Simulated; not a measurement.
**What BaIrO3 (Pm-3m) distorts into**

Wanted: the energy along a soft mode of BaIrO3 (Pm-3m) and the structure at the end.

Calculated with an electronic-structure code; DFT PBEsol, scalar-relativistic, plane waves, PAW; PAW set soft_1.

### Step 1. The starting structure

It takes space group Pm-3m (No. 221, cubic). The conventional cell has a = 4.001 Å, b = 4.001 Å, c = 4.001 Å, α = 90.00°, β = 90.00°, γ = 90.00°. Nearest to Ba lie 12 O at 2.83 Å. Nearest to Ir lie 6 O at 2.00 Å. O has 2 Ir at 2.00 Å and 4 Ba at 2.83 Å nearest. Farther neighbours and most contacts between anions are not listed.

### Step 2. Response at finite wavevector

The cell comes from relaxations at this level that are not shown. Stability and thermal properties need the whole zone. Linear response on a 4×4×4 q mesh gives force constants as far as a supercell of that size would.

Input file input.yaml:

```yaml
crystal:
  lattice:
    - [4.0010295742, 0.0, 0.0]
    - [0.0, 4.0010295742, 0.0]
    - [0.0, 0.0, 4.0010295742]
  atoms:
    - { symbol: Ba, position: [0.5, 0.5, 0.5] }
    - { symbol: Ir, position: [0.0, 0.0, 0.0] }
    - { symbol: O, position: [0.5, 0.0, 0.0] }
    - { symbol: O, position: [0.0, 0.5, 0.0] }
    - { symbol: O, position: [0.0, 0.0, 0.5] }
kpoints:
  mp_grid: { grid: [12, 12, 12] }
hamiltonian:
  xc: pbesol
  pseudopotentials: { kind: paw, paw: { folder: soft_1 }, xc_functional: pbe }
scf:
  occupations: { method: methfessel_paxton, width: 0.2 }
output:
  eigenvalues: true
phonons:
  method: dfpt
  qmesh: [4, 4, 4]
  temperatures: { t_max: 1000, t_step: 50 }
  qpath:
    path:
      - [[0.0, 0.0, 0.0], [0.0, 0.5, 0.0], [0.5, 0.5, 0.0], [0.0, 0.0, 0.0], [0.5, 0.5, 0.5], [0.0, 0.5, 0.0]]
      - [[0.5, 0.5, 0.5], [0.5, 0.5, 0.0]]
    npoints: 10
```

On the command line:

```bash
> dft run input.yaml --threads 4 --pin off --max-ram 10240MiB --backend cpu --events-out ev --progress --plain --runs-dir out
```

Numbers of over 12 decimals in the logs are rounded to 6 here.

The log of the run:

```text
Engine: dft, x86_64-unknown-linux-gnu
Pseudopotentials: kind: paw
Pseudopotential: Ba, paw, valence charge 10, recommended cutoff 420 eV (normal), soft_1/Ba.paw
Pseudopotential: Ir, paw, valence charge 17, recommended cutoff 420 eV (normal), soft_1/Ir.paw
Pseudopotential: O, paw, valence charge 6, recommended cutoff 420 eV (normal), soft_1/O.paw
Functional definition: PBEsol
  exchange = pbesol_x
  correlation = pbesol_c
Crystal: 5 atoms, lattice volume = 64.049 Å³
Basis set: ecut = 420 eV, 1237 PW (Γ), exchange–correlation on 54×54×54 points (8 copies of the dense FFT grid, shifted against one another)
Bands: 28, of which v1, the nominal top of the filled ones, is band 23 counted from 1 (22 counted from 0)
Symmetry: 48 space group operations
k-points: 84 of 1728
Non-local potential: Ba, projectors of the file, l = 0: 3, l = 1: 2, l = 2: 2, l = 3: 2
Non-local potential: Ir, projectors of the file, l = 0: 3, l = 1: 2, l = 2: 2, l = 3: 1
Non-local potential: O, projectors of the file, l = 0: 2, l = 1: 2, l = 2: 1
PAW form: soft (Blöchl's): semilocal exchange-correlation on the pseudo side does not see the compensation charge
PAW frozen core: Ba, regenerated for the run's functional, and the local potential with it (the file was generated under x = pbe(κ = 0.804, μ = 0.219515), c = pbe(β = 0.066725))
PAW frozen core: Ir, regenerated for the run's functional, and the local potential with it (the file was generated under x = pbe(κ = 0.804, μ = 0.219515), c = pbe(β = 0.066725))
PAW frozen core: O, regenerated for the run's functional, and the local potential with it (the file was generated under x = pbe(κ = 0.804, μ = 0.219515), c = pbe(β = 0.066725))
PAW one-centre angular grid: Ba, 194 points (default); XC on 64 Gauss nodes
PAW one-centre angular grid: Ir, 590 points (default); XC on 64 Gauss nodes
PAW one-centre angular grid: O, 110 points (default); XC on 64 Gauss nodes
Initial density: superposition of atomic densities (chi_scale 0.1, normalization cell, long waves kept (reshape's long-wave potential 0.00 eV rms))
Initial wavefunctions: pseudopotential atomic-orbital guess
Functional: x = pbesol(κ = 0.804, μ = 0.123457), c = pbesol(β = 0.046)
SCF iter   1: F=—  HF=-19347.700829 eV  |F-HF|=—  |Δ(HF+E_count)|=         —  Δρ=8.90e-2  dr2=5.47e0  ethr=3.10e-3  ⟨swp⟩=8.0  Hψ=11763  notcnv=0
preconditioner: auto → Kerker (q_TF=auto, 2.572 Å⁻¹)  [metal: Δε(μ)=0.022 eV  Ē_g=11.835 eV  σ=0.200 eV  W_gap=0.09  n_scr=18 (ndim 8)  ℏωp=27.4 eV  f_vac=0.000  D(μ)=3.44/eV (n_scr^D=26)]
SCF iter   2: F=—  HF=-19346.726780 eV  |F-HF|=—  |Δ(HF+E_count)|=   9.74e-1  S|Δr|=    0.00e0  Δρ=4.78e-2  dr2=2.13e0  ethr=3.10e-3  ⟨swp⟩=2.8  Hψ=4336  notcnv=0  defer=56
SCF iter   3: F=—  HF=-19346.107598 eV  |F-HF|=—  |Δ(HF+E_count)|=   6.19e-1  S|Δr|=    0.00e0  Δρ=1.17e-2  dr2=2.35e-1  ethr=3.10e-3  ⟨swp⟩=3.1  Hψ=4448  notcnv=0  defer=56
SCF iter   4: F=—  HF=-19346.021031 eV  |F-HF|=—  |Δ(HF+E_count)|=   8.66e-2  S|Δr|=    0.00e0  Δρ=5.01e-3  dr2=2.05e-2  ethr=5.23e-4  ⟨swp⟩=2.6  Hψ=4560  notcnv=0  defer=44
SCF iter   5: F=—  HF=-19346.014512 eV  |F-HF|=—  |Δ(HF+E_count)|=   6.52e-3  S|Δr|=    0.00e0  Δρ=9.24e-4  dr2=4.45e-4  ethr=4.56e-5  ⟨swp⟩=2.0  Hψ=3522  notcnv=0  defer=44
SCF iter   6: F=—  HF=-19346.014614 eV  |F-HF|=—  |Δ(HF+E_count)|=   1.02e-4  S|Δr|=    0.00e0  Δρ=2.06e-4  dr2=2.60e-5  ethr=9.89e-7  ⟨swp⟩=2.3  Hψ=3707  notcnv=0  defer=44
SCF iter   7: F=—  HF=-19346.014629 eV  |F-HF|=—  |Δ(HF+E_count)|=   1.47e-5  S|Δr|=    0.00e0  Δρ=4.84e-5  dr2=1.85e-6  ethr=5.77e-8  ⟨swp⟩=2.0  Hψ=3617  notcnv=0  defer=44
SCF iter   8: F=—  HF=-19346.014631 eV  |F-HF|=—  |Δ(HF+E_count)|=   1.46e-6  S|Δr|=    0.00e0  Δρ=1.40e-5  dr2=1.57e-7  ethr=4.10e-9  ⟨swp⟩=2.2  Hψ=3384  notcnv=0  defer=44
SCF iter   9: F=—  HF=-19346.014631 eV  |F-HF|=—  |Δ(HF+E_count)|=   7.35e-8  S|Δr|=    0.00e0  Δρ=1.91e-6  dr2=1.45e-9  ethr=3.49e-10  ⟨swp⟩=2.1  Hψ=3577  notcnv=0  defer=44
SCF iter  10: F=—  HF=-19346.014631 eV  |F-HF|=—  |Δ(HF+E_count)|=  8.15e-10  S|Δr|=    0.00e0  Δρ=3.94e-7  dr2=5.30e-11  ethr=3.23e-12  ⟨swp⟩=2.3  Hψ=3859  notcnv=0  defer=44
SCF iter  11: F=-19346.014631 eV  HF=-19346.014631 eV  |F-HF|=3.64e-12  |Δ(HF+E_count)|=  5.09e-11  S|Δr|=    0.00e0  Δρ=5.85e-8  dr2=1.48e-12  ethr=1.00e-12  ⟨swp⟩=10.7  Hψ=12741  notcnv=0
SCF 1 converged in 11 iterations: F = -19346.014631 eV  dr2 = 1.48e-12
  greatest PAW one-centre occupation: 1.000 electrons in one spin orbital (limit 2), on the Ir atom at site 1 (counted from 0), in its partial waves of l = 0
phonons: the bands overlap, so this run is a metal and interpolates without the dipole-dipole term. If the crystal is really an insulator or semiconductor, its LO-TO splitting is missing
NSCF: frozen V_eff on 84 k-points
WARN: eigensolver did not converge (k=16): 1 band(s) unlocked after 20 sweeps at ethr=1.58e-12 eV (storage-precision floor; scheduled 1.00e-12 eV) (lowest unlocked band 27, counted from 0; max residual 1.29e-5 eV among the unlocked bands, 1.29e-5 eV over every band; other slots of this pass that fall short are told together in one closing line; warning suppressed until the next SCF loop or pass starts)
WARN: eigensolver did not converge in 9 slots of this pass, the one above among them; of largest residual over every band (k=25): 1 band(s) unlocked (lowest unlocked band 27, counted from 0; max residual 3.52e-3 eV among the unlocked bands, 3.52e-3 eV over every band); of lowest unlocked band (k=16): band 27
NSCF: frozen V_eff on 343 k-points
DFPT response loops at q = (0, 0, 0) (fractional): preconditioner auto → Kerker (q_TF=auto, 2.572 Å⁻¹) (partly filled bands, converged f_vac=0.000); β = 1.00, the filter's whole step (`scf.mixing.beta` (0.50) is not read by the response loops under this deck's `scf.mixing.preconditioner`; to damp them name `kerker` or `kerker_dos`, under which they read `scf.mixing.beta`, and type it under 1.00, their step now; both keys bind the ground state too); Broyden in place of MSR1
NSCF: frozen V_eff on 1176 k-points
DFPT response loops at q = (0, 0, 0.25) (fractional): mixed as the last ones told, above
NSCF: frozen V_eff on 686 k-points
DFPT response loops at q = (0, 0, -0.5) (fractional): mixed as the last ones told, above
NSCF: frozen V_eff on 2016 k-points
DFPT response loops at q = (0, 0.25, 0.25) (fractional): mixed as the last ones told, above
NSCF: frozen V_eff on 1176 k-points
DFPT response loops at q = (0, 0.25, -0.5) (fractional): mixed as the last ones told, above
NSCF: frozen V_eff on 686 k-points
DFPT response loops at q = (0, -0.5, -0.5) (fractional): mixed as the last ones told, above
NSCF: frozen V_eff on 3456 k-points
DFPT response loops at q = (0.25, 0.25, 0.25) (fractional): mixed as the last ones told, above
NSCF: frozen V_eff on 2016 k-points
DFPT response loops at q = (0.25, 0.25, -0.5) (fractional): mixed as the last ones told, above
NSCF: frozen V_eff on 1176 k-points
DFPT response loops at q = (0.25, -0.5, -0.5) (fractional): mixed as the last ones told, above
NSCF: frozen V_eff on 686 k-points
DFPT response loops at q = (-0.5, -0.5, -0.5) (fractional): mixed as the last ones told, above
SCF converged after 11 iterations
Stability not checked: this state was not tested for a lower state beside it, because cold or Methfessel-Paxton smearing, or corrected tetrahedra, fill the levels in a way that the test cannot read (fill_not_monotonic; see scf.lower_state_search)
Free energy (F): -19346.014631 eV
Harris-Foulkes:  -19346.014631 eV  (|F-HF|=3.64e-12)
Internal energy: -19346.017117 eV  (E = F + TS)
E sigma→0 (E₀):  -19346.015252 eV
Entropy (-TS):   0.002487 eV (0.497 meV/atom)
Fermi energy:    13.943073 eV
--- Per-component energies (eV) ---
  E_band       = -192.308421
  E_kinetic    = 1204.497725
  E_local      = -3092.459383  (includes V_loc(G=0)·N_el)
  E_nonlocal   = 447.264294
  E_hartree    = 1179.539645
  E_xc         = -637.394120
  E_vxc        = -656.487924  (∫ρ·V_xc dr)
  E_paw        = -14710.376357  (= ΣΔE_a)
  E_vpaw       = -454.205274  (= ΣTr[D̂ρ^β])
  E_aug_tail   = 0.002836  (compensation charges beyond the density's cutoff)
  E_ewald      = -3737.614408
  E_core_change = 0.522649  (= ΣΔE_core)
  E_smearing   = 0.002487  (= −TS)
  E_closure    = 0.000000  (closes the sum)
  Σ components = -19346.014631   (vs F -19346.014631, Δ=0.00e0)
--- Band table (eV; the first three rows and the last of 84) ---
  k-point 0: bands = [... 19 lower, 10.7260, 11.5143, 11.5143, 11.5143, 13.5435, 13.5435, 17.2059, 17.2059, ... 1 higher]
  k-point 1: bands = [... 19 lower, 11.0884, 11.2509, 11.6644, 11.6644, 13.5441, 13.9821, 17.3326, 17.3396, ... 1 higher]
  k-point 2: bands = [... 19 lower, 11.1187, 11.1187, 12.1853, 12.1853, 13.5455, 14.7701, 17.6802, 17.7163, ... 1 higher]
  k-point 83: bands = [... 19 lower, 11.8811, 14.6927, 14.6927, 14.6927, 18.6705, 18.6705, 18.6705, 19.7131, ... 1 higher]
--- Phonons (Γ-DFPT): 4 representative perturbations + reference (Σ response iterations 12) ---
  ASR residual: 2.778e-5 → 0.000e0 eV/Å²; symmetrization residual: 5.320e-6 eV/Å²
  ASR residual per site (eV/Å²): 8.81e-6 3.60e-6 2.78e-5 2.78e-5 2.78e-5
  Γ frequencies (cm⁻¹): 0.00 0.00 0.00 48.08 48.08 48.08 78.77 78.77 78.77 125.80 125.80 125.80 559.28 559.28 559.28
--- Phonons (arbitrary-q DFPT): 10 irreducible q on the 4×4×4 mesh ---
  q = [0.0000, 0.0000, 0.0000] (star 1, of the zone-centre solve; hermiticity 6.20e-7, symmetrization 1.88e-13): -0.00 -0.00 0.00 48.08 48.08 48.08 78.77 78.77 78.77 125.80 125.80 125.80 559.28 559.28 559.28
  q = [0.0000, 0.0000, 0.2500] (star 6, 9 solved perturbations in 4536 linear systems a pass and spin channel, the states on 588 of 1728 k-point pairs; hermiticity 4.45e-7, symmetrization 3.77e-13): -68.27 -68.27 63.61 63.61 83.70 92.08 92.08 100.87 121.58 121.58 138.01 187.51 558.54 558.54 641.54
  q = [0.0000, 0.0000, -0.5000] (star 3, 9 solved perturbations in 2646 linear systems a pass and spin channel, the states on 343 of 1728 k-point pairs; hermiticity 3.64e-7, symmetrization 1.27e-11): -142.64 -142.64 79.21 97.34 97.34 113.81 113.81 116.20 116.20 130.69 176.75 225.96 558.01 558.01 708.71
  q = [0.0000, 0.2500, 0.2500] (star 12, 9 solved perturbations in 7686 linear systems a pass and spin channel, the states on 1008 of 1728 k-point pairs; hermiticity 4.98e-7, symmetrization 8.22e-14): -109.17 -30.64 8.86 68.42 84.94 100.77 101.49 119.33 119.93 149.43 160.44 219.11 557.50 638.40 648.75
  q = [0.0000, 0.2500, -0.5000] (star 12, 15 solved perturbations on 588 of 1728 k-point pairs; hermiticity 6.58e-7, symmetrization 1.28e-11): -178.66 -129.70 61.13 64.91 87.33 95.09 106.96 124.96 130.00 173.59 194.20 230.15 556.79 637.30 707.94
  q = [0.0000, -0.5000, -0.5000] (star 3, 9 solved perturbations in 2646 linear systems a pass and spin channel, the states on 343 of 1728 k-point pairs; hermiticity 8.11e-7, symmetrization 1.26e-11): -175.27 -108.10 -108.10 -58.68 -58.68 92.18 121.27 121.27 150.59 212.54 212.54 247.49 556.29 703.44 718.95
  q = [0.2500, 0.2500, 0.2500] (star 8, 4 solved perturbations in 4536 linear systems a pass and spin channel, the states on 1728 of 1728 k-point pairs; hermiticity 8.12e-8, symmetrization 2.89e-13): -129.44 -84.77 -84.77 90.97 91.35 91.35 129.70 129.70 160.64 160.64 174.25 220.12 633.86 646.64 646.64
  q = [0.2500, 0.2500, -0.5000] (star 12, 9 solved perturbations in 7686 linear systems a pass and spin channel, the states on 1008 of 1728 k-point pairs; hermiticity 3.77e-7, symmetrization 1.20e-11): -184.11 -168.93 -95.36 91.04 94.41 107.00 127.77 141.55 162.09 190.01 197.98 211.34 633.57 639.85 705.08
  q = [0.2500, -0.5000, -0.5000] (star 6, 9 solved perturbations in 4536 linear systems a pass and spin channel, the states on 588 of 1728 k-point pairs; hermiticity 4.25e-7, symmetrization 1.03e-11): -188.44 -170.59 -170.59 89.55 89.55 104.94 131.99 131.99 187.43 204.67 218.15 218.15 633.56 702.97 713.56
  q = [-0.5000, -0.5000, -0.5000] (star 1, 4 solved perturbations in 931 linear systems a pass and spin channel, the states on 343 of 1728 k-point pairs; hermiticity 8.32e-8, symmetrization 1.00e-11): -190.92 -190.92 -190.92 115.66 115.66 115.66 162.92 162.92 162.92 228.67 228.67 228.67 690.11 718.80 718.80
  sum rule: each row above includes the acoustic sum rule's correction from the zone centre's row sums; it moved no ω² by more than (0.69 cm⁻¹)²
  mesh force constants: q→R imaginary residual 1.07e-18; ASR residual 2.778e-5 → 0.000e0 eV/Å²; symmetrization residual 1.776e-14 eV/Å²
  interpolated dispersion: 62 rows × 15 modes
  density of states and harmonic sums: on the 16×16×16 q-mesh, interpolated from the force constants of a 4×4×4 supercell (no non-analytic term)
  largest difference from the sums on the solved wave vectors: F 5.94e-3 eV, S 1.60e-5 and C_V 1.01e-5 eV/K
  zero-point energy: 0.195508 eV/cell   skipped modes (ω ≤ 0): 404, of them read as no rigid motion or as one in doubt: 401 (2.460e0 modes/cell left out, lowest -191.24 cm⁻¹)   left out of the sums: 1.64e-1 of the cell's modes: C_V's classical limit lies that fraction below 3 k_B per atom; for a crystal, a wire or a layer, F and S can be off by more, and a phonons.interpolated_qmesh denser along its periods is the remedy for the sampling
```

The job ended after 20 min (4 threads of Intel Xeon Platinum 8559C (Emerald Rapids), shared host; peak memory 6.1 GiB).

This run has no spin polarisation, although Ir can carry a moment.

This step gave:

```yaml
volume_per_atom: 12.81 Å³
gap_on_the_k_mesh: 0 eV
sum_rule_residual_before_enforcement: 2.78e-5 eV/Å²
lowest_frequency_on_the_path: -191.2 cm⁻¹
point_group: m-3m
highest_frequency_on_the_path_or_at_a_solved_wavevector: 719 cm⁻¹
highest_optical_mode_at_the_zone_centre_no_lo_to_term: 559.3 cm⁻¹
lowest_optical_zone_centre_mode: 48.08 cm⁻¹
lowest_mode_on_the_q_mesh_acoustic_modes_at_gamma_apart: -190.9 cm⁻¹
```

Frequencies (cm⁻¹) solved at each irreducible wavevector; negative means imaginary. Frequencies by wavevector, by row:

```tsv
q in reciprocal lattice units	star	mode 1	mode 2	mode 3	mode 4	mode 13	mode 14	mode 15
0 0 0	1	0	0	0	48.1	559.3	559.3	559.3
0 0 0.25	6	-68.3	-68.3	63.6	63.6	558.5	558.5	641.5
0 0 -0.5	3	-142.6	-142.6	79.2	97.3	558	558	708.7
0 0.25 0.25	12	-109.2	-30.6	8.9	68.4	557.5	638.4	648.8
0 0.25 -0.5	12	-178.7	-129.7	61.1	64.9	556.8	637.3	707.9
0 -0.5 -0.5	3	-175.3	-108.1	-108.1	-58.7	556.3	703.4	719
0.25 0.25 0.25	8	-129.4	-84.8	-84.8	91	633.9	646.6	646.6
0.25 0.25 -0.5	12	-184.1	-168.9	-95.4	91	633.6	639.9	705.1
0.25 -0.5 -0.5	6	-188.4	-170.6	-170.6	89.5	633.6	703	713.6
-0.5 -0.5 -0.5	1	-190.9	-190.9	-190.9	115.7	690.1	718.8	718.8
```

Interpolated from a 4×4×4 q mesh. The phonon branches at the labelled points (cm⁻¹):

```tsv
point	branch 1	branch 2	branch 3	branch 4	branch 12	branch 13	branch 14	branch 15
Γ	0	0	0	48	126	559	559	559
halfway	-68	-68	64	64	188	558	558	642
X	-143	-143	79	97	226	558	558	709
halfway	-179	-130	61	65	230	557	637	708
M	-175	-108	-108	-59	248	556	703	719
halfway	-109	-31	9	68	219	558	638	649
Γ	0	0	0	48	126	559	559	559
halfway	-129	-85	-85	91	220	634	647	647
R	-191	-191	-191	116	229	690	719	719
halfway	-184	-169	-95	91	211	634	640	705
X	-143	-143	79	97	226	558	558	709
jump to R	-191	-191	-191	116	229	690	719	719
halfway	-188	-171	-171	90	218	634	703	714
M	-175	-108	-108	-59	248	556	703	719
```

Symmetry leaves 10 wavevectors to solve. The lowest mode among them, the acoustic zeros apart, lies at q = (-0.5, -0.5, -0.5) and is imaginary, 190.9i cm⁻¹, so the energy falls along it.

### Step 3. The mode frozen in, largest atomic shift 0 Å

The mode followed lies at q = (-0.5, -0.5, -0.5) with frequency 190.9i cm⁻¹ and is 3-fold degenerate, the softest among the wavevectors solved. At small amplitude the distorted cell has space group no. 167 by a symmetry search on the positions. The undistorted cell that holds it gives the zero of energy on the same k mesh.

System of this step: BaIrO3. It takes space group Pm-3m (No. 221, cubic). Conventional cell: a = 4.001 Å, b = 4.001 Å, c = 4.001 Å, α = 90.00°, β = 90.00°, γ = 90.00°. Ba has 12 O at 2.83 Å nearest. Nearest to Ir lie 6 O at 2.00 Å. Nearest to O lie 2 Ir at 2.00 Å and 4 Ba at 2.83 Å. Farther neighbours and most contacts between anions are not listed.

Input file input.yaml:

```yaml
crystal:
  lattice:
    - [4.0010295742, 4.0010295742, 0.0]
    - [4.0010295742, 0.0, 4.0010295742]
    - [4.0010295742, 0.0, -4.0010295742]
  atoms:
    - { symbol: Ba, position: [0.5, 0.25, 0.75] }
    - { symbol: Ba, position: [0.5, 0.75, 0.25] }
    - { symbol: Ir, position: [0.0, 0.0, 0.0] }
    - { symbol: Ir, position: [0.0, 0.5, 0.5] }
    - { symbol: O, position: [0.0, 0.25, 0.25] }
    - { symbol: O, position: [0.0, 0.75, 0.75] }
    - { symbol: O, position: [0.5, 0.75, 0.75] }
    - { symbol: O, position: [0.5, 0.25, 0.25] }
    - { symbol: O, position: [0.0, 0.25, 0.75] }
    - { symbol: O, position: [0.0, 0.75, 0.25] }
kpoints:
  mp_grid: { grid: [10, 10, 10] }
hamiltonian:
  xc: pbesol
  pseudopotentials: { kind: paw, paw: { folder: soft_1 }, xc_functional: pbe }
scf:
  occupations: { method: methfessel_paxton, width: 0.2 }
output:
  forces: true
  stress: true
  eigenvalues: true
```

The log of the run:

```text
[...]
Crystal: 10 atoms, lattice volume = 128.099 Å³
Basis set: ecut = 420 eV, 2445 PW (Γ), exchange–correlation on 80×80×80 points (8 copies of the dense FFT grid, shifted against one another)
Bands: 55, of which v1, the nominal top of the filled ones, is band 45 counted from 1 (44 counted from 0)
Symmetry: 96 space group operations
[...]
k-points: 47 of 1000
[...]
k-point 0: bands = [... 41 lower, 11.8805, 11.8805, 13.5555, 13.5555, 14.6980, 14.6980, 14.6980, 17.2038, ... 6 higher]
  k-point 1: bands = [... 41 lower, 11.8056, 11.8481, 13.8212, 13.8212, 14.6265, 14.6320, 14.6320, 17.3443, ... 6 higher]
  k-point 2: bands = [... 41 lower, 11.8691, 11.8691, 14.4160, 14.4411, 14.4411, 14.4543, 14.4543, 17.7340, ... 6 higher]
  k-point 46: bands = [... 41 lower, 13.0278, 13.7683, 13.7928, 13.8183, 13.9198, 14.4195, 14.6250, 17.4505, ... 6 higher]
[key lines of the parts left out:]
SCF converged after 9 iterations
Free energy (F): -38692.028711 eV
Fermi energy:    13.941178 eV
P = ⅓ Tr σ = 0.1594 GPa (1.594 kbar)
```

The job ended after 3.3 s (4 threads; peak memory 0.7 GiB).

This step gave:

```
pressure                         : 0.1594 GPa
energy from the undistorted cell : 0 meV/atom
```

The run ends at a pressure of 0.16 GPa.

(Continued in part 2 of 3.)

[Logs are printed without paths, hosts, clocks, repeated set-up lines and the standing remarks that a program may print on its own settings, such as how far it seeks lower states.]

[Hosts, paths, dates, database ids (printed as entryN), source tags and the programs' standing remarks are cut or masked in the printed files.]
